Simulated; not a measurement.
# Bands by layer and vacuum level of bilayer T-ZrS2, part 2 of 3

How far below the vacuum do the levels of bilayer T-ZrS2 lie, and where along the normal do they sit?

DFT, PBEsol, plane-wave PAW, default files, scalar-relativistic (the session's first sound run).

So far, gap on the k-mesh (eV): step 2 (relaxation) 0.958.

### Step 3. Bands by layer (continued)

A(k,E), middle over k along the path and E. Zero: valence-band maximum.

Ten even steps from '_' (0.01 eV⁻¹) to '@' (2.86 eV⁻¹), each cell a mean:
```
______..::::--------::______..::::::..______________________
____________________________________________________________
............::::..________________....::::::......::::::....
::::::....______..::::::..::::::::--::..______________..::::
::::::::::----::......::::::..::::..____________________::::
______....::::::======--::--==--..__________________::::____
______________________......____..::::--::::::..::::________
__________________________________________......____________
__________________....--++--....____________________________
__________..--------##@@**%%%%++----::::..__________________
____..--==--....++**++______==++==++++++++++++++++::..______
==++==::....======::__......__::--____..::::::::--++====++==
##**++++****====..______________::==------------====******##
__..==**++==--========++++++======++++++++++****++====++::__
====--::::--==--------::....::--------::::::::--------::====
@@%%##****++==--..................::--==--....____....--##@@
____....______..::::::::::::::::::....::--==--::::====--..__
____________________________________________..::::..________
____________________________________________________________
____________________________________________________________
____________________________________________________________
____________________________________________________________
```
Columns: k along the path (Å⁻¹) from 0 to 2.73; rows upwards: E (eV) from -7.22 to 4.83.

Peaks of A(k,E) at the labelled points: for each region the eleven nearest the zero at most, each over 6 % of that point's highest, and the highest may be left out; weight and spread sum the levels within three half widths or 0.3 eV, so near peaks share levels. Peaks of the spectral function, the first 40 of 85 rows:

```tsv
point	weight on	E (eV)	A (1/eV)	weight near the peak	rms spread of levels (eV)
K	total	-3.62	9.707	5	0.114
K	total	-3.4	10.55	6	0.176
K	total	-3.14	5.12	3	0.121
K	total	-2	10.78	5	0.097
K	total	-1.8	10.56	5	0.097
K	total	-1.44	4.678	1	0
K	total	2.36	6.236	2	0.045
K	total	3.02	8.887	4	0.117
K	total	3.26	8.851	4	0.117
K	top	-3.62	1.772	1.438	0.101
K	top	-3.38	4.261	1.763	0.155
K	top	-3.14	1.72	1.261	0.112
K	top	-2	3.894	1.694	0.096
K	top	-1.8	3.311	1.694	0.096
K	top	-1.44	1.167	0.236	0
K	top	2.36	2.516	0.806	0.045
K	top	3.02	3.613	1.626	0.117
K	top	3.26	3.593	1.626	0.117
K	middle	-3.64	6.206	2.122	0.082
K	middle	-3.12	1.696	0.476	0.114
K	middle	-1.8	3.932	1.61	0.095
K	middle	-1.44	2.342	0.528	0
K	middle	2.34	1.208	0.386	0.045
K	middle	3.02	1.657	0.747	0.117
K	middle	3.26	1.659	0.747	0.117
Γ	total	-4.4	4.036	1	0
Γ	total	-3.58	4.189	1	0
Γ	total	-2.76	14.96	4	0.021
Γ	total	-1.44	4.098	1	0
Γ	total	-0.14	11.39	5	0.094
Γ	total	-0.02	10.52	5	0.094
Γ	total	1.6	15.12	4	0.018
Γ	total	2.5	4.563	2	0.109
Γ	total	2.7	4.562	2	0.109
Γ	top	-4.4	1.245	0.307	0
Γ	top	-3.58	1.658	0.399	0
Γ	top	-2.76	5.189	1.386	0.021
Γ	top	-1.44	1.395	0.341	0
Γ	top	-0.14	3.154	1.393	0.095
Γ	top	-0.02	2.88	1.393	0.095
```

The DOS has structure finer than the step of the table below, so its rows give means over 1 eV, whole bins alone (the curve runs from -28.8 to 4.60 eV). Peaks (eV: height): total -26.8: 39.0, -11.3: 11.0, -2.5: 10.7, 3.6: 8.64; S 3p -3.4: 5.98, -2.5: 7.03, -2.1: 6.56, -1.2: 6.21; S 3s -11.3: 9.57; Zr 4d -3.4: 1.93, -2.5: 3.29, 1.8: 3.90, 3.6: 7.22; Zr 5s -12.3: 0.518, -12.0: 0.536, -3.9: 0.287, 3.6: 0.296.

* holds the states left over by the projection beside any projected weight of its own. The DOS by E, zero at the valence-band maximum; means over each step; values in states/eV/cell:

```tsv
E (eV)	total	S 3p	S 3s	Zr 4d	Zr 5s	Zr 5p*	Zr 4p
-28	0	0	0	0	0	0	0
-27	11.9	0.176	0.0625	0.0165	0.0178	0	11.6
-26	0.109	0.00111	8.6e-5	7.5e-5	4.9e-5	0	0.108
-25	0	0	0	0	0	0	0
-24	0	0	0	0	0	0	0
-23	0	0	0	0	0	0	0
-22	0	0	0	0	0	0	0
-21	0	0	0	0	0	0	0
-20	0	0	0	0	0	0	0
-19	0	0	0	0	0	0	0
-18	0	0	0	0	0	0	0
-17	0	0	0	0	0	0	0
-16	0	0	0	0	0	0	0
-15	0	0	0	0	0	0	0
-14	0	0	0	0	0	0	0
-13	0.205	0.00197	0.126	5.9e-4	0.0747	8.3e-4	0
-12	3.92	0.0460	2.98	0.413	0.449	0.0390	0
-11	3.87	0.0330	3.36	0.338	0.0716	0.0659	0
-10	0	0	0	0	0	0	0
-9	0	0	0	0	0	0	0
-8	0	0	0	0	0	0	0
-7	0	0	0	0	0	0	0
-6	0	0	0	0	0	0	0
-5	0.148	0.0920	0.00155	0.0377	0.0159	0.00123	0
-4	3.91	2.65	0.0715	0.908	0.235	0.0515	0
-3	6.97	4.71	0.142	1.85	0.160	0.115	0
-2	6.58	4.79	0.178	1.43	0.0611	0.129	0
-1	5.39	4.70	0.0606	0.489	0.0193	0.118	0
0	0.995	0.922	0.00611	0.0494	9.9e-4	0.0163	0
1	1.34	0.295	0.0272	0.945	0.0261	0.0490	0
2	3.69	0.711	0.0234	2.79	0.0307	0.135	0
3	4.88	0.943	0.0178	3.74	0.0379	0.145	0
4	2.26	0.277	0.0154	1.83	0.0753	0.0570	0
```

Simulated valence spectra by photon energy, shown to 13 eV, since a deeper line would dwarf them at some energies; the 100 % can be that line's tail at the edge; this run's widths, added to any smearing of the DOS itself: Gaussian 0.35 eV, Lorentzian 0.05 eV plus 0.05 an eV of depth. Intensity against binding energy, zero at the valence-band maximum; values in % of the maximum within 13 eV:

```tsv
binding energy (eV)	21.2 eV	100 eV	900 eV	1486.7 eV	5950 eV
-1.0	0.708	0.968	0.749	0.595	0.345
-0.5	1.21	1.70	1.13	0.848	0.424
0.0	9.94	16.1	7.52	4.88	1.41
0.5	31.6	48.4	23.4	15.1	4.09
1.0	54.8	80.3	40.5	26.3	7.28
1.5	52.2	73.4	38.9	25.7	7.91
2.0	72.8	83.7	54.3	37.0	12.3
2.5	99.7	97.4	70.6	47.7	14.1
3.0	69.8	77.5	50.1	34.0	11.3
3.5	62.7	69.0	46.4	31.8	11.3
4.0	40.2	34.5	31.1	21.8	8.31
4.5	17.4	15.6	13.6	9.71	4.16
5.0	3.51	3.58	3.19	2.42	1.28
5.5	1.49	1.80	1.76	1.45	0.943
6.0	0.906	1.31	1.41	1.24	0.924
6.5	0.624	1.13	1.32	1.21	0.991
7.0	0.461	1.08	1.35	1.28	1.12
7.5	0.356	1.13	1.49	1.45	1.32
8.0	0.284	1.29	1.74	1.72	1.61
8.5	0.233	1.60	2.17	2.16	2.08
9.0	0.195	2.17	2.91	2.92	2.85
9.5	0.165	3.28	4.31	4.34	4.29
10.0	0.142	5.82	7.47	7.52	7.49
10.5	-	13.9	17.3	17.4	17.4
11.0	-	47.8	58.5	58.7	58.8
11.5	-	79.3	99.3	99.3	99.3
12.0	-	41.6	56.1	56.7	58.3
12.5	-	17.4	24.1	24.7	26.2
```

Maxima picked by a test of local sharpness, so broad peaks and shoulders can be missing; peaks within 0.45 eV of a curve's cut are left out. Valence peaks, by row:

```tsv
photon energy (eV)	binding energy (eV)	height (% of the maximum within 13 eV)	main shell	its share (%)
21.2	3.322	68.94	S 3p	56.92
21.2	2.472	100	S 3p	50.79
21.2	1.222	59.19	S 3p	76.98
100	26.77	11.28	Zr 4p	83.96
100	11.42	80.5	S 3s	98.35
100	3.272	78.84	S 3p	95.35
100	2.372	100	S 3p	95.5
100	1.222	85.89	S 3p	97.81
900	26.77	203	Zr 4p	99.37
900	11.47	100	S 3s	91.29
900	3.322	50.34	S 3p	55.79
900	2.472	70.87	S 3p	52.14
900	1.222	43.78	S 3p	75.98
1487	26.77	231.8	Zr 4p	99.54
1487	11.47	100	S 3s	93.21
1487	3.322	34.3	S 3p	49.87
1487	2.472	47.87	S 3p	47.29
1487	1.222	28.6	S 3p	71.34
5950	26.77	214.9	Zr 4p	99.61
5950	11.47	100	S 3s	96.14
5950	3.372	11.94	S 3p	29.93
5950	2.422	14.26	S 3p	33.69
```

From the valence-band maximum. The planar mean, electrostatic potential by z:

z (Å), planar mean, electrostatic potential (eV) and a bar from the least value:
```
        0        6.4 ##############################
        1        6.4 ##############################
        2        6.4 ##############################
        3        6.4 ##############################
        4        6.4 ##############################
        5        6.3 ##############################
        6        6.2 ##############################
        7        1.3 ######################
        8       -5.8 ###########
        9      -13.1 
       10       -5.8 ###########
       11       -1.7 ##################
       12        5.1 ############################
       13       -3.8 ##############
       14       -6.9 ##########
       15      -11.0 ###
       16       -5.2 ############
       17        3.9 ##########################
       18        6.3 ##############################
       19        6.4 ##############################
       20        6.4 ##############################
       21        6.4 ##############################
       22        6.4 ##############################
       23        6.4 ##############################
```

The intensity has structure finer than the step of the table below, so its rows give means over 1 eV, whole bins alone (the curve runs from -28.8 to 1.40 eV). Peaks (eV: height): S K-beta -2.4: 99.9; S K-beta, E along x -2.5: 102; S K-beta, E along y -2.5: 102; S K-beta, E along z -2.1: 105; S L2,3 -11.5: 99.6.

Shapes are the site's partial DOS without matrix elements, which overweights lines from ligand s bands. Table of intensity by emission energy less the core level's binding energy, zero at the valence-band maximum; means over each step; values in % of the unpolarised maximum:

```tsv
emission energy less the core level's binding energy (eV)	S K-beta	S K-beta, E along x	S K-beta, E along y	S K-beta, E along z	S L2,3	Zr L-beta2
-28	0.622	0.621	0.621	0.624	0.286	0.463
-27	1.20	1.23	1.23	1.15	0.649	0.592
-26	0.880	0.926	0.926	0.788	0.408	0.568
-25	0.402	0.421	0.421	0.366	0.191	0.491
-24	0.242	0.250	0.250	0.227	0.150	0.473
-23	0.189	0.193	0.193	0.181	0.151	0.497
-22	0.171	0.173	0.173	0.166	0.168	0.548
-21	0.168	0.170	0.170	0.165	0.197	0.621
-20	0.175	0.176	0.176	0.173	0.242	0.720
-19	0.188	0.189	0.189	0.187	0.308	0.856
-18	0.208	0.208	0.208	0.208	0.409	1.05
-17	0.235	0.234	0.234	0.237	0.574	1.33
-16	0.272	0.269	0.269	0.277	0.869	1.78
-15	0.324	0.318	0.318	0.337	1.48	2.59
-14	0.412	0.394	0.394	0.447	3.20	4.29
-13	0.625	0.561	0.561	0.754	12.5	8.64
-12	1.10	0.917	0.917	1.47	62.3	17.2
-11	1.14	0.955	0.955	1.50	62.6	17.1
-10	0.956	0.918	0.918	1.03	9.13	9.36
-9	1.15	1.16	1.16	1.14	2.79	6.29
-8	1.61	1.65	1.65	1.55	1.38	6.20
-7	2.53	2.61	2.61	2.39	0.839	8.13
-6	4.85	5.04	5.04	4.47	0.589	13.7
-5	15.4	16.2	16.2	13.8	0.637	29.9
-4	52.5	55.0	55.0	47.5	2.12	63.4
-3	86.5	92.4	92.4	74.7	3.61	94.0
-2	94.7	92.8	92.8	98.4	4.22	85.0
-1	81.0	78.1	78.1	86.8	1.77	48.5
0	32.1	27.1	27.1	41.9	0.392	22.5
```

Broadened DOS, unweighted empty DOS against E, zero at the valence-band maximum; read off at these points:

```tsv
E (eV)	broadened DOS, unweighted empty DOS (states/eV/cell)
-0.95	0
-0.75	0
-0.45	0
-0.25	0
-0.05	9.2e-6
0.25	0.00161
0.45	0.0213
0.65	0.149
0.95	0.971
1.15	1.96
1.35	2.93
1.65	4.01
1.75	4.17
1.85	4.14
2.05	3.64
2.35	2.97
2.55	3.02
2.75	3.63
3.05	5.13
3.25	6.18
3.45	6.63
3.75	4.04
3.95	1.57
```

Recipe: projected DOS times atomic cross section and asymmetry factor (linear light, 0° from the polarisation), occupied states only, Fermi edge at 20 K, a Lorentzian width of 0.05 eV growing by 0.05 eV per eV of binding energy, and a resolution of 0.35 eV. Each atom is damped by exp[−depth/(λ cos θ)], θ = 75° from the normal, λ from the universal curve. Curves are cut 10 eV under the photon energy, above any shell that the free atom's threshold puts out of reach, or at the lower edge of the window: 10.3 eV at 21.2 eV, 28.8 eV at 100 eV, 28.8 eV at 900 eV, 28.8 eV at 1486.7 eV and 28.8 eV at 5950 eV. A star in tables and legends marks shells that hold the states left over by the projection (0.6 % of the filled ones), a stand-in for orbitals that the files don't project on. Matrix elements of the solid and inelastic losses aren't modelled, nor non-dipole terms, which matter above 3 keV.

Share of each shell in the spectrum's area (%), by photon energy:

```tsv
shell	21.2 eV	100 eV	900 eV	1486.7 eV	5950 eV
S 3s	0.0	28.2	19.4	19.9	24.4
S 3p	61.2	66.4	15.4	9.5	2.4
Zr 5s	0.0	0.4	0.6	0.7	1.7
Zr 4p	0.0	4.5	55.4	63.5	69.8
Zr 4d	38.6	0.5	9.1	6.4	1.6
```

Regions along c: top from 13.9 to 20.1 Å, middle from 9.8 to 13.9 Å.

States with weight above 0.08 nearest the zero at K of the zone, within the window kept, -4.6 to 4.9 eV (levels that the program groups as degenerate share a row):

```tsv
E (eV)	weight, total	weight, top	weight, middle
-3.38	2.00	0.94	0.13
-3.13	1.00	0.33	0.35
-2.01	2.00	0.75	0.49
-1.91	1.00	0.34	0.33
-1.79	2.00	0.61	0.79
-1.44	1.00	0.24	0.53
2.30	1.00	0.40	0.20
2.39	1.00	0.41	0.18
3.02	2.00	0.81	0.37
3.25	2.00	0.81	0.38
```

States with weight above 0.08 nearest the zero at Γ of the zone, within the window kept, -4.6 to 4.9 eV (levels that the program groups as degenerate share a row):

```tsv
E (eV)	weight, total	weight, top	weight, middle
-2.79	2.00	0.68	0.64
-2.75	2.00	0.70	0.59
-1.44	1.00	0.34	0.32
-0.25	1.00	0.31	0.39
-0.14	2.00	0.54	0.91
0.00	2.00	0.54	0.91
1.57	2.00	0.82	0.36
1.61	2.00	0.82	0.35
2.48	1.00	0.34	0.31
2.70	1.00	0.29	0.41
```

States with weight above 0.08 nearest the zero at M of the zone, within the window kept, -4.6 to 4.9 eV (levels that the program groups as degenerate share a row):

```tsv
E (eV)	weight, total	weight, top	weight, middle
-2.63	1.00	0.27	0.45
-2.48	1.00	0.33	0.34
-2.41	1.00	0.43	0.13
-2.22	1.00	0.17	0.65
-1.62	1.00	0.37	0.27
-1.14	1.00	0.31	0.38
-0.89	1.00	0.27	0.45
-0.86	1.00	0.31	0.39
0.97	1.00	0.38	0.25
1.06	1.00	0.31	0.38
```

The largest force component on a free atom is 0.082 eV/Å. The relaxation held a dispersion term that this run leaves out, so the two needn't agree; the term doesn't enter the levels.

Measured cost: 8.9 s on 4 threads of Intel Xeon 6975P-C (Granite Rapids), shared host (SCF, states at listed k-points, fields at the nuclei and DOS, PBEsol, ZrS2, 6 atoms, k-mesh 12×12×1, cutoff 420 eV).

(Continued in part 3 of 3.)

[Logs are printed without paths, hosts, clocks, repeated set-up lines and the standing remarks that a program may print on its own settings, such as how far it seeks lower states.]

[Hosts, paths, dates, database ids (printed as entryN), source tags and the programs' standing remarks are cut or masked in the printed files.]

[Maps of the electrostatic potential energy from the program leave out the sawtooth potential of an applied field or a dipole correction, so their vacuum need not be flat; work functions include it.]
